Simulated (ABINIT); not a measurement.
# Beyond one shot: PbO (P4/nmm), part 2 of 2

Wanted: G0W0 and self-consistent gaps of PbO (P4/nmm), with the cost of the cycles.

ABINIT 10.8.3; PBE and many-body steps on it, plane waves. Known limits of the many-body steps: not at the basis limit; no spin-orbit coupling; coarse k mesh.

So far. Step 17 (QSGW, cycle 5): Against the cycle before, the gap moves by −0.028 eV.

The database entry behind the starting cell differs from later determinations by our own check (c about 1 % long), so it need not match the best structure at ambient conditions.

**18. Screening, 4×4×2 mesh, 60 bands, screening to 87.1 eV**

This step: RPA screening on PBE, plane waves, norm-conserving pseudopotentials.

File run.abi:

```
acell 3*1.0 Angstrom
rprim 
  3.960000000000 0.000000000000 0.000000000000
  0.000000000000 3.960000000000 0.000000000000
  0.000000000000 0.000000000000 5.070000000000
ntypat 2
znucl 82 8
natom 4
typat 1 1 2 2
xred 
  0.000000000000 0.500000000000 0.238990104021
  0.500000000000 0.000000000000 0.761009895979
  0.000000000000 0.000000000000 0.000000000000
  0.500000000000 0.500000000000 0.000000000000
pp_dirpath "pseudos"
pseudos "Pb.upf, O.upf"
ecut 42
ngkpt 4 4 2
nshiftk 1
shiftk 0 0 0
kptopt 1
chksymbreak 0
istwfk *1
occopt 1
irdwfk 1
optdriver 3
nband 60
ecuteps 3.2
inclvkb 2
awtr 1
symchi 1
gwcalctyp 28
mbpt_sciss 1.231 eV
nqptdm 1
qptdm 
  0 0 0
indata_prefix "in"
outdata_prefix "out"
tmpdata_prefix "tmp"
```

Run with:

```bash
> OMP_NUM_THREADS=1 mpirun -n 4 abinit run.abi > log
```

Elapsed: 20 s, on 4 MPI ranks of Intel Xeon Platinum 8488C (Sapphire Rapids), shared host; peak memory 1.6 GiB; 77 s of CPU time.

Numbers from this step:

* ε∞ with local fields, on this mesh, along the program's q direction: 5.399
* the same without local fields: 5.944
* plasma frequency: 31.16 eV
* plane waves in the screening matrix: 139

This screening uses the functional's bands under a rigid shift, the mean opening of the cycle before.

**19. Screening, 4×4×2 mesh, 60 bands, screening to 87.1 eV**

This step: RPA screening on PBE from quasiparticle energies and orbitals, plane waves, norm-conserving pseudopotentials.

Changes to run.abi since step 18:

```diff
@@ -31,7 +31,17 @@
 symchi 1
+irdqps 1
 gwcalctyp 28
-mbpt_sciss 1.231 eV
-nqptdm 1
+nqptdm 11
 qptdm 
-  0 0 0
+  0.2500000000 0.0000000000 0.0000000000
+  0.5000000000 0.0000000000 0.0000000000
+  0.2500000000 0.2500000000 0.0000000000
+  0.5000000000 0.2500000000 0.0000000000
+  0.5000000000 0.5000000000 0.0000000000
+  0.0000000000 0.0000000000 0.5000000000
+  0.2500000000 0.0000000000 0.5000000000
+  0.5000000000 0.0000000000 0.5000000000
+  0.2500000000 0.2500000000 0.5000000000
+  0.5000000000 0.2500000000 0.5000000000
+  0.5000000000 0.5000000000 0.5000000000
 indata_prefix "in"
```

File mrgscr.stdin:

```
2
merged
q0_SCR
out_SCR
1
```

Run with:

```bash
> OMP_NUM_THREADS=1 mpirun -n 4 abinit run.abi > log; mrgscr < mrgscr.stdin
```

It took 29 s on 4 MPI ranks; peak memory 1.4 GiB; 1.9 min of CPU time.

Numbers from this step:

```yaml
plasma_frequency: 31.16 eV
plane_waves_in_the_screening_matrix: 139
```

This screening reads the quasiparticle levels of the cycle before.

**20. QSGW, cycle 6**

This step: QSGW on PBE, plane waves, norm-conserving pseudopotentials.

Changes to run.abi since step 19:

```diff
@@ -25,12 +25,10 @@
 irdwfk 1
-optdriver 3
+optdriver 4
 nband 60
-ecuteps 3.2
-inclvkb 2
-awtr 1
-symchi 1
-irdqps 1
 gwcalctyp 28
-nqptdm 11
-qptdm 
+ecutsigx 42
+symsigma 0
+nkptgw 12
+kptgw 
+  0.0000000000 0.0000000000 0.0000000000
   0.2500000000 0.0000000000 0.0000000000
@@ -46,2 +44,20 @@
   0.5000000000 0.5000000000 0.5000000000
+bdgw 
+  21 34
+  21 34
+  21 34
+  21 34
+  21 34
+  21 34
+  21 34
+  21 34
+  21 34
+  21 34
+  21 34
+  21 34
+ecuteps 3.2
+irdscr 1
+ppmodel 1
+irdqps 1
+rhoqpmix 0.3
 indata_prefix "in"
```

Run with:

```bash
> OMP_NUM_THREADS=1 mpirun -n 4 abinit run.abi > log
```

Elapsed: 2.8 min, on 4 MPI ranks; peak memory 2.8 GiB.

Numbers from this step:

* quasiparticle gap on the mesh: 1.670 eV
* gap of the density functional on the mesh: 1.126 eV
* k of the valence top: 0, 0, 0
* k of the conduction bottom: 0.5, 0.5, 0
* least direct quasiparticle gap on the computed points: 2.991 eV

Against the cycle before, the gap moves by −0.054 eV.

**21. Screening, 4×4×2 mesh, 60 bands, screening to 87.1 eV**

This step: RPA screening on PBE, plane waves, norm-conserving pseudopotentials.

File run.abi:

```
acell 3*1.0 Angstrom
rprim 
  3.960000000000 0.000000000000 0.000000000000
  0.000000000000 3.960000000000 0.000000000000
  0.000000000000 0.000000000000 5.070000000000
ntypat 2
znucl 82 8
natom 4
typat 1 1 2 2
xred 
  0.000000000000 0.500000000000 0.238990104021
  0.500000000000 0.000000000000 0.761009895979
  0.000000000000 0.000000000000 0.000000000000
  0.500000000000 0.500000000000 0.000000000000
pp_dirpath "pseudos"
pseudos "Pb.upf, O.upf"
ecut 42
ngkpt 4 4 2
nshiftk 1
shiftk 0 0 0
kptopt 1
chksymbreak 0
istwfk *1
occopt 1
irdwfk 1
optdriver 3
nband 60
ecuteps 3.2
inclvkb 2
awtr 1
symchi 1
gwcalctyp 28
mbpt_sciss 1.188 eV
nqptdm 1
qptdm 
  0 0 0
indata_prefix "in"
outdata_prefix "out"
tmpdata_prefix "tmp"
```

Wall time 20 s (4 MPI ranks); peak memory 1.5 GiB; 78 s of CPU time.

This step gave:

```
ε∞ with local fields, on this mesh, along the program's q direction : 5.429
the same without local fields                                       : 5.978
plasma frequency                                                    : 31.16 eV
plane waves in the screening matrix                                 : 139
```

This screening uses the functional's bands under a rigid shift, the mean opening of the cycle before.

**22. Screening, 4×4×2 mesh, 60 bands, screening to 87.1 eV**

This step: RPA screening on PBE from quasiparticle energies and orbitals, plane waves, norm-conserving pseudopotentials.

Changes to run.abi since step 21:

```diff
@@ -31,7 +31,17 @@
 symchi 1
+irdqps 1
 gwcalctyp 28
-mbpt_sciss 1.188 eV
-nqptdm 1
+nqptdm 11
 qptdm 
-  0 0 0
+  0.2500000000 0.0000000000 0.0000000000
+  0.5000000000 0.0000000000 0.0000000000
+  0.2500000000 0.2500000000 0.0000000000
+  0.5000000000 0.2500000000 0.0000000000
+  0.5000000000 0.5000000000 0.0000000000
+  0.0000000000 0.0000000000 0.5000000000
+  0.2500000000 0.0000000000 0.5000000000
+  0.5000000000 0.0000000000 0.5000000000
+  0.2500000000 0.2500000000 0.5000000000
+  0.5000000000 0.2500000000 0.5000000000
+  0.5000000000 0.5000000000 0.5000000000
 indata_prefix "in"
```

mrgscr.stdin is that of step 19.

Run with:

```bash
> OMP_NUM_THREADS=1 mpirun -n 4 abinit run.abi > log; mrgscr < mrgscr.stdin
```

Wall time 30 s (4 MPI ranks); peak memory 1.4 GiB; 2 min of CPU time.

Numbers from this step:

```yaml
plasma_frequency: 31.16 eV
plane_waves_in_the_screening_matrix: 139
```

This screening reads the quasiparticle levels of the cycle before.

**23. QSGW, cycle 7**

This step: QSGW on PBE, plane waves, norm-conserving pseudopotentials.

Changes to run.abi since step 22:

```diff
@@ -25,12 +25,10 @@
 irdwfk 1
-optdriver 3
+optdriver 4
 nband 60
-ecuteps 3.2
-inclvkb 2
-awtr 1
-symchi 1
-irdqps 1
 gwcalctyp 28
-nqptdm 11
-qptdm 
+ecutsigx 42
+symsigma 0
+nkptgw 12
+kptgw 
+  0.0000000000 0.0000000000 0.0000000000
   0.2500000000 0.0000000000 0.0000000000
@@ -46,2 +44,20 @@
   0.5000000000 0.5000000000 0.5000000000
+bdgw 
+  21 34
+  21 34
+  21 34
+  21 34
+  21 34
+  21 34
+  21 34
+  21 34
+  21 34
+  21 34
+  21 34
+  21 34
+ecuteps 3.2
+irdscr 1
+ppmodel 1
+irdqps 1
+rhoqpmix 0.3
 indata_prefix "in"
```

Run with:

```bash
> OMP_NUM_THREADS=1 mpirun -n 4 abinit run.abi > log
```

It took 2.9 min on 4 MPI ranks; peak memory 2.8 GiB; 11 min of CPU time.

Numbers from this step:

- quasiparticle gap on the mesh: 1.650 eV
- gap of the density functional on the mesh: 1.126 eV
- k of the valence top: 0, 0, 0
- k of the conduction bottom: 0.5, 0.5, 0
- least direct quasiparticle gap on the computed points: 2.971 eV

Against the cycle before, the gap moves by −0.020 eV.

**24. Screening, 4×4×2 mesh, 60 bands, screening to 87.1 eV**

This step: RPA screening on PBE, plane waves, norm-conserving pseudopotentials.

File run.abi:

```
acell 3*1.0 Angstrom
rprim 
  3.960000000000 0.000000000000 0.000000000000
  0.000000000000 3.960000000000 0.000000000000
  0.000000000000 0.000000000000 5.070000000000
ntypat 2
znucl 82 8
natom 4
typat 1 1 2 2
xred 
  0.000000000000 0.500000000000 0.238990104021
  0.500000000000 0.000000000000 0.761009895979
  0.000000000000 0.000000000000 0.000000000000
  0.500000000000 0.500000000000 0.000000000000
pp_dirpath "pseudos"
pseudos "Pb.upf, O.upf"
ecut 42
ngkpt 4 4 2
nshiftk 1
shiftk 0 0 0
kptopt 1
chksymbreak 0
istwfk *1
occopt 1
irdwfk 1
optdriver 3
nband 60
ecuteps 3.2
inclvkb 2
awtr 1
symchi 1
gwcalctyp 28
mbpt_sciss 1.168 eV
nqptdm 1
qptdm 
  0 0 0
indata_prefix "in"
outdata_prefix "out"
tmpdata_prefix "tmp"
```

The job ended after 17 s (4 MPI ranks; peak memory 1.5 GiB; 68 s of CPU time).

Numbers from this step:

```yaml
eps_infinity_with_local_fields_on_this_mesh_along_the_program_s_q_direction: 5.442
the_same_without_local_fields: 5.994
plasma_frequency: 31.16 eV
plane_waves_in_the_screening_matrix: 139
```

This screening uses the functional's bands under a rigid shift, the mean opening of the cycle before.

**25. Screening, 4×4×2 mesh, 60 bands, screening to 87.1 eV**

This step: RPA screening on PBE from quasiparticle energies and orbitals, plane waves, norm-conserving pseudopotentials.

Changes to run.abi since step 24:

```diff
@@ -31,7 +31,17 @@
 symchi 1
+irdqps 1
 gwcalctyp 28
-mbpt_sciss 1.168 eV
-nqptdm 1
+nqptdm 11
 qptdm 
-  0 0 0
+  0.2500000000 0.0000000000 0.0000000000
+  0.5000000000 0.0000000000 0.0000000000
+  0.2500000000 0.2500000000 0.0000000000
+  0.5000000000 0.2500000000 0.0000000000
+  0.5000000000 0.5000000000 0.0000000000
+  0.0000000000 0.0000000000 0.5000000000
+  0.2500000000 0.0000000000 0.5000000000
+  0.5000000000 0.0000000000 0.5000000000
+  0.2500000000 0.2500000000 0.5000000000
+  0.5000000000 0.2500000000 0.5000000000
+  0.5000000000 0.5000000000 0.5000000000
 indata_prefix "in"
```

mrgscr.stdin is that of step 22.

Run with:

```bash
> OMP_NUM_THREADS=1 mpirun -n 4 abinit run.abi > log; mrgscr < mrgscr.stdin
```

It took 28 s on 4 MPI ranks; peak memory 1.4 GiB.

Numbers from this step:

* plasma frequency: 31.16 eV
* plane waves in the screening matrix: 139

This screening reads the quasiparticle levels of the cycle before.

**26. QSGW, cycle 8**

This step: QSGW on PBE, plane waves, norm-conserving pseudopotentials.

Changes to run.abi since step 25:

```diff
@@ -25,12 +25,10 @@
 irdwfk 1
-optdriver 3
+optdriver 4
 nband 60
-ecuteps 3.2
-inclvkb 2
-awtr 1
-symchi 1
-irdqps 1
 gwcalctyp 28
-nqptdm 11
-qptdm 
+ecutsigx 42
+symsigma 0
+nkptgw 12
+kptgw 
+  0.0000000000 0.0000000000 0.0000000000
   0.2500000000 0.0000000000 0.0000000000
@@ -46,2 +44,20 @@
   0.5000000000 0.5000000000 0.5000000000
+bdgw 
+  21 34
+  21 34
+  21 34
+  21 34
+  21 34
+  21 34
+  21 34
+  21 34
+  21 34
+  21 34
+  21 34
+  21 34
+ecuteps 3.2
+irdscr 1
+ppmodel 1
+irdqps 1
+rhoqpmix 0.3
 indata_prefix "in"
```

Run with:

```bash
> OMP_NUM_THREADS=1 mpirun -n 4 abinit run.abi > log
```

Run time: 2.8 min. Hardware: 4 MPI ranks; peak memory 2.8 GiB; 11 min of CPU time.

This step gave:

* quasiparticle gap on the mesh: 1.656 eV
* gap of the density functional on the mesh: 1.126 eV
* k of the valence top: 0, 0, 0
* k of the conduction bottom: 0.5, 0.5, 0
* least direct quasiparticle gap on the computed points: 2.985 eV

Against the cycle before, the gap moves by +0.006 eV.

**27. The runs together**

Times are wall times on 4 MPI ranks of Intel Xeon Platinum 8488C (Sapphire Rapids), shared host, good to a factor of about two. A run's time includes the screening step that it read.

| run | mesh | bands | screening cutoff (eV) | DFT gap (eV) | gap on the mesh (eV) | direct (eV) | ε∞ used | time |
| --- | --- | --- | --- | --- | --- | --- | --- | --- |
| G0W0 | 4×4×2 | 60 | 87.1 | 1.126 | 1.147 | 2.129 | 6.47 | 52 s |
| QSGW, cycle 1 | 4×4×2 | 60 | 87.1 | 1.126 | 1.113 | 2.059 | 6.47 | 3.6 min |
| QSGW, cycle 2 | 4×4×2 | 60 | 87.1 | 1.126 | 1.317 | 2.591 | 5.77 | 3.7 min |
| QSGW, cycle 3 | 4×4×2 | 60 | 87.1 | 1.126 | 1.635 | 3.039 | 5.63 | 3.7 min |
| QSGW, cycle 4 | 4×4×2 | 60 | 87.1 | 1.126 | 1.752 | 3.149 | 5.46 | 3.7 min |
| QSGW, cycle 5 | 4×4×2 | 60 | 87.1 | 1.126 | 1.724 | 3.070 | 5.39 | 3.6 min |
| QSGW, cycle 6 | 4×4×2 | 60 | 87.1 | 1.126 | 1.670 | 2.991 | 5.40 | 3.6 min |
| QSGW, cycle 7 | 4×4×2 | 60 | 87.1 | 1.126 | 1.650 | 2.971 | 5.43 | 3.7 min |
| QSGW, cycle 8 | 4×4×2 | 60 | 87.1 | 1.126 | 1.656 | 2.985 | 5.44 | 3.6 min |

**28. Outcome**

| Property | Result |
| --- | --- |
| G0W0 | 1.147 eV |
| QSGW, cycle 1 | 1.113 eV |
| QSGW, cycle 2 | 1.317 eV |
| QSGW, cycle 3 | 1.635 eV |
| QSGW, cycle 4 | 1.752 eV |
| QSGW, cycle 5 | 1.724 eV |
| QSGW, cycle 6 | 1.670 eV |
| QSGW, cycle 7 | 1.650 eV |
| QSGW, cycle 8 | 1.656 eV |
| known limits | not at the basis limit; no spin-orbit coupling; coarse k mesh |

What this shows: Only the bands that the input lists are updated; the others, empty or deep, keep the functional's energies or take a rigid shift. QSGW ends at 1.66 eV, +0.51 eV from G0W0, after 8 cycles that took 28 min beside the first screening; the last moved the gap by 0.006 eV. Bands and cutoff are finite, so the gap is not at the basis limit. The miss can reach some tenths of an eV and take either sign; the mesh is an error of its own. The 4×4×2 mesh is coarse for this cell, which bears on the long-range parts of exchange and screening. Where an edge is built on 6p states of lead, bismuth or thallium, scalar-relativistic gaps usually stand too wide, by a few tenths to over one eV. In the updated screening the q = 0 part is built from Kohn-Sham bands under a rigid shift, the other q from the quasiparticle levels. The many-body steps are scalar-relativistic: spin-orbit coupling is not in them.

[Paths, hosts, dates, memory and timing lines, banners, echoed tables and standing remarks are left out of the program output.]

[Logs are printed without paths, hosts, clocks, repeated set-up lines and the standing remarks that a program may print on its own settings, such as how far it seeks lower states.]

[Runs of the session that timed out or met a known fault of the program may be left out.]

[Hosts, paths, dates, database ids (printed as entryN), source tags and the programs' standing remarks are cut or masked in the printed files.]

[G0W0 gaps are taken among the corrected bands and points alone; a level outside them can change the order at an edge.]

[Where the unnamed code stands beside ABINIT at settings called matched, ABINIT's density can come from a denser mesh and the files from another edition; pairs whose starting gaps differed by over 0.03 eV were left out, so agreement reads better than it is.]
